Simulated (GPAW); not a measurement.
K2S (Fm-3m), treated twice.

The structure is cubic, space group Fm-3m (No. 225). Conventional cell: a = 7.391 Å, b = 7.391 Å, c = 7.391 Å, α = 90.00°, β = 90.00°, γ = 90.00°. Nearest to K lie 4 S at 3.20 Å. Nearest to S lie 8 K at 3.20 Å. Farther neighbours and most contacts between anions are not listed.

```
K S
1.0
     0.00000    3.69550    3.69550
     3.69550    0.00000    3.69550
     3.69550    3.69550    0.00000
K S
2 1
Direct
  0.25000 0.25000 0.25000
  0.75000 0.75000 0.75000
  0.00000 0.00000 0.00000
```

The cell and positions come from the Crystallography Open Database and are kept as given unless a step says otherwise.

The first (GPAW, G0W0 on PBE, PAW, 4×4×4 mesh, 120 bands, screening to 65 eV, Godby-Needs plasmon pole) moved the gap on the mesh from 2.40 eV to 3.82 eV.

Question: What gap does the second give (GPAW, G0W0 on PBE, PAW, 4×4×4 mesh, 120 bands, screening to 65 eV, multipole)?

3.80 eV, that is −0.03 eV from the first. These two treatments agree here; that need not hold for other pole counts or grids.

These stock PAW sets were not made for GW.

In the G0W0 run levels were corrected at 2 k points alone, so a gap called «on the mesh» is the least over those, and an edge elsewhere would be missed.

Wall times in the study that this comes from, which may hold more runs than are used here (GPAW, PBE, K2S, 3 atoms, k-mesh 4×4×4, cutoff 450 eV), all on 4 MPI ranks of Arm Neoverse V2, shared host:

| run | bands | screening cutoff | frequencies | wall time |
| --- | --- | --- | --- | --- |
| states at fixed density | 130 | – | – | 22 s |
| G0W0 | 120 | 65 eV | plasmon pole | 39 s |
| G0W0 | 120 | 65 eV | – | 52 s |

Each time is that of one step. Some steps read the files of earlier runs, which need not all be listed here.

[Paths, hosts, dates, memory and timing lines, banners, echoed tables and standing remarks are left out of the program output.]

[Logs are printed without paths, hosts, clocks, repeated set-up lines and the standing remarks that a program may print on its own settings, such as how far it seeks lower states.]

[Runs of the session that timed out or met a known fault of the program may be left out.]

[Hosts, paths, dates, database ids (printed as entryN), source tags and the programs' standing remarks are cut or masked in the printed files.]
